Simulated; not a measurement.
# NdPd3: parallel and opposed starts

Wanted: the moments of NdPd3 and the energy of each order that was tried.

Method: r²SCAN with U = 3 eV on Nd f; plane-wave spin-polarised DFT, collinear, default PAW files, self-consistent single point.

Report form: the programs' logs are mostly left out.

In doubt: a part-filled 4f shell, where there is one, can sit in one of many states (steps 2, 3, 4, 5), so energies may not be the lowest and differences between runs may mislead.

## 1. The starting structure

Symmetry: Pm-3m, No. 221, cubic system. Conventional cell: a = 4.125 Å, b = 4.125 Å, c = 4.125 Å, α = 90.00°, β = 90.00°, γ = 90.00°. Nearest to Nd lie 12 Pd at 2.92 Å. Pd has 4 Nd at 2.92 Å and 8 Pd at 2.92 Å nearest. Farther neighbours are not listed.

## 2. Start 1: ferro +

The first start has every moment pointing the same way.

The input, input.yaml:

```yaml
crystal:
  lattice:
    - [4.125, 0.0, 0.0]
    - [0.0, 4.125, 0.0]
    - [0.0, 0.0, 4.125]
  atoms:
    - { symbol: Nd, position: [0.0, 0.0, 0.0], spin: 3.0 }
    - { symbol: Pd, position: [0.0, 0.5, 0.5] }
    - { symbol: Pd, position: [0.5, 0.0, 0.5] }
    - { symbol: Pd, position: [0.5, 0.5, 0.0] }
magnetization:
  spin_polarized: true
kpoints:
  mp_grid: { grid: [8, 8, 8] }
hamiltonian:
  xc: r2scan
  hubbard: { sites: [{ species: Nd, l: f, u_eff: 3.0 }] }
scf:
  occupations: { method: fermi_dirac, width: 0.05 }
  lower_state_search: "off"
checkpoint:
  write: ground.run
  compress: false
  write_wavefunctions: false
  write_every: 100000
```

Run with:

```
> dft run input.yaml --threads 2 --pin off --max-ram 5120MiB --backend cpu --events-out ev --progress --plain --runs-dir out
```

It took 35 s on 2 threads of Arm Neoverse V2, shared host; peak memory 0.65 GiB.

Site moment by atom:

| atom | site moment (μB) |
| --- | --- |
| Nd1 | 3.05 |
| Pd2 | -0.03 |
| Pd3 | -0.03 |
| Pd4 | -0.03 |

The run ends ferromagnetic, with moments up to 3.05 μB.

## 3. Run 2 (antiferro q=(1/2,1/2,1/2) +−)

Wavevectors q are in fractions of the reciprocal vectors of the first cell as typed.

Now an order with opposed moments, at the same cutoff and smearing.

The cell is doubled to 8 atoms to hold this order.

input.yaml, the sections that differ from step 2:

```yaml
crystal:
  lattice:
    - [8.25, 0.0, 0.0]
    - [4.125, 4.125, 0.0]
    - [4.125, 0.0, 4.125]
  atoms:
    - { symbol: Nd, position: [0.0, 0.0, 0.0], spin: 3.0 }
    - { symbol: Nd, position: [0.5, 0.0, 0.0], spin: -3.0 }
    - { symbol: Pd, position: [0.5, 0.5, 0.5] }
    - { symbol: Pd, position: [0.0, 0.5, 0.5] }
    - { symbol: Pd, position: [0.0, 0.0, 0.5] }
    - { symbol: Pd, position: [0.5, 0.0, 0.5] }
    - { symbol: Pd, position: [0.0, 0.5, 0.0] }
    - { symbol: Pd, position: [0.5, 0.5, 0.0] }
kpoints:
  mp_grid: { grid: [4, 8, 8] }
# magnetization, hamiltonian, scf, checkpoint: as in step 2
```

Wall time 56 s (2 threads); peak memory 1.3 GiB; 1.8 min of CPU time.

Site moment by atom:

| atom | site moment (μB) |
| --- | --- |
| Nd1 | 3.05 |
| Nd2 | -3.05 |
| Pd3 | 0.00 |
| Pd4 | 0.00 |
| Pd5 | 0.00 |
| Pd6 | 0.00 |
| Pd7 | 0.00 |
| Pd8 | 0.00 |

The run ends antiferromagnetic, with moments up to 3.05 μB, 0.250 meV an atom below the first run in free energy.

## 4. Run 3 (antiferro q=(0,1/2,1/2) +−)

The density is converged from the given moments; the state reached depends on that start.

This order needs a doubled cell of 8 atoms.

This run holds the same structure in another cell (a 8.250 → 4.125 Å, b 5.834 → 8.250 Å, α 60.0 → 45.0°, β 45.0 → 90.0°, γ 45.0 → 90.0°).

input.yaml, the sections that differ from step 3:

```yaml
crystal:
  lattice:
    - [4.125, 0.0, 0.0]
    - [0.0, 8.25, 0.0]
    - [0.0, 4.125, 4.125]
  atoms:
    - { symbol: Nd, position: [0.0, 0.0, 0.0], spin: 3.0 }
    - { symbol: Nd, position: [0.0, 0.5, 0.0], spin: -3.0 }
    - { symbol: Pd, position: [0.0, 0.0, 0.5] }
    - { symbol: Pd, position: [0.0, 0.5, 0.5] }
    - { symbol: Pd, position: [0.5, 0.75, 0.5] }
    - { symbol: Pd, position: [0.5, 0.25, 0.5] }
    - { symbol: Pd, position: [0.5, 0.25, 0.0] }
    - { symbol: Pd, position: [0.5, 0.75, 0.0] }
kpoints:
  mp_grid: { grid: [8, 4, 8] }
# magnetization, hamiltonian, scf, checkpoint: as in step 3
```

Elapsed: 1.8 min, on 2 threads; peak memory 1.6 GiB; 3.5 min of CPU time.

Site moment by atom:

| atom | site moment (μB) |
| --- | --- |
| Nd1 | 3.05 |
| Nd2 | -3.05 |
| Pd3 | 0.00 |
| Pd4 | 0.00 |
| Pd5 | 0.00 |
| Pd6 | 0.00 |
| Pd7 | 0.00 |
| Pd8 | 0.00 |

The run ends antiferromagnetic, with moments up to 3.05 μB, 0.519 meV an atom below the first run in free energy.

## 5. Start 4: antiferro q=(0,0,1/2) +−

A self-consistent run from these starting moments shows which magnetic state they lead to.

This order needs a doubled cell of 8 atoms.

This run holds the same structure in another cell (b 8.250 → 4.125 Å, c 5.834 → 8.250 Å, α 45.0 → 90.0°).

input.yaml, the sections that differ from step 4:

```yaml
crystal:
  lattice:
    - [4.125, 0.0, 0.0]
    - [0.0, 4.125, 0.0]
    - [0.0, 0.0, 8.25]
  atoms:
    - { symbol: Nd, position: [0.0, 0.0, 0.0], spin: 3.0 }
    - { symbol: Nd, position: [0.0, 0.0, 0.5], spin: -3.0 }
    - { symbol: Pd, position: [0.0, 0.5, 0.25] }
    - { symbol: Pd, position: [0.0, 0.5, 0.75] }
    - { symbol: Pd, position: [0.5, 0.0, 0.25] }
    - { symbol: Pd, position: [0.5, 0.0, 0.75] }
    - { symbol: Pd, position: [0.5, 0.5, 0.0] }
    - { symbol: Pd, position: [0.5, 0.5, 0.5] }
kpoints:
  mp_grid: { grid: [8, 8, 4] }
# magnetization, hamiltonian, scf, checkpoint: as in step 4
```

It took 80 s on 2 threads; peak memory 1.5 GiB; 2.6 min of CPU time.

The run ends antiferromagnetic, with moments up to 3.05 μB, 0.272 meV an atom below the first run in free energy.

## 6. Energies of the orders

Lowest of the starts tried; no proof of the ground state. Ranking, by row:

| typed order | final state | order kept | energy over the lowest (meV an atom) | energy (meV a magnetic atom) | largest moment (μB) | net moment (μB a cell) | atoms |
| --- | --- | --- | --- | --- | --- | --- | --- |
| antiferro q=(0,1/2,1/2) +- | antiferromagnetic | yes | 0 | 0 | 3.054 | 0 | 8 |
| antiferro q=(0,0,1/2) +- | antiferromagnetic | yes | 0.247 | 0.987 | 3.052 | 0 | 8 |
| antiferro q=(1/2,1/2,1/2) +- | antiferromagnetic | yes | 0.268 | 1.073 | 3.052 | 0 | 8 |
| ferro + | ferromagnetic | yes | 0.519 | 2.074 | 3.054 | 3.106 | 4 |

## 7. Outcome

```
lowest state found                : antiferromagnetic (typed antiferro q=(0,1/2,1/2) +−)
largest site moment in that state : 3.05 μB
net moment a cell in that state   : 0 μB
next state                        : antiferromagnetic, 0.987 meV a magnetic atom higher
```

In words: Of the runs that finished, the antiferromagnetic state from the start «antiferro q=(0,1/2,1/2) +−» lies lowest, with moments up to 3.05 μB, 0.99 meV a magnetic atom below the next, another antiferromagnetic state. The two lowest states lie so close that the mesh, the functional or spin–orbit coupling could swap them. The moments on Nd change by no more than 1 % between the orders, so they keep their size.

**Limits.** Only free energies at a smearing of 0.05 eV are compared; with states at the Fermi level the differences shift at zero width. Only 4 distinct collinear end states were compared; further patterns, canted and longer-period orders are not in the ranking. The cell is a database entry; whether it is the phase that this substance takes at low temperature was not checked, so the results belong to this structure alone. The program's own search for lower states was off in the run that this rests on. Open f shells have many stationary orbital fillings and no spin–orbit coupling acts here, so the state need not be the lowest and spin-only moments miss the orbital part.

[Logs and program files are shortened in this print: banners, set-up blocks, solver, clock and traceback lines can be left out without a mark of their own.]

[Logs are printed without paths, hosts, clocks, repeated set-up lines and the standing remarks that a program may print on its own settings, such as how far it seeks lower states.]

[Hosts, paths, dates, database ids (printed as entryN), source tags and the programs' standing remarks are cut or masked in the printed files.]

[Where a cell is said to come from a database of computed structures, the database is the Materials Project.]
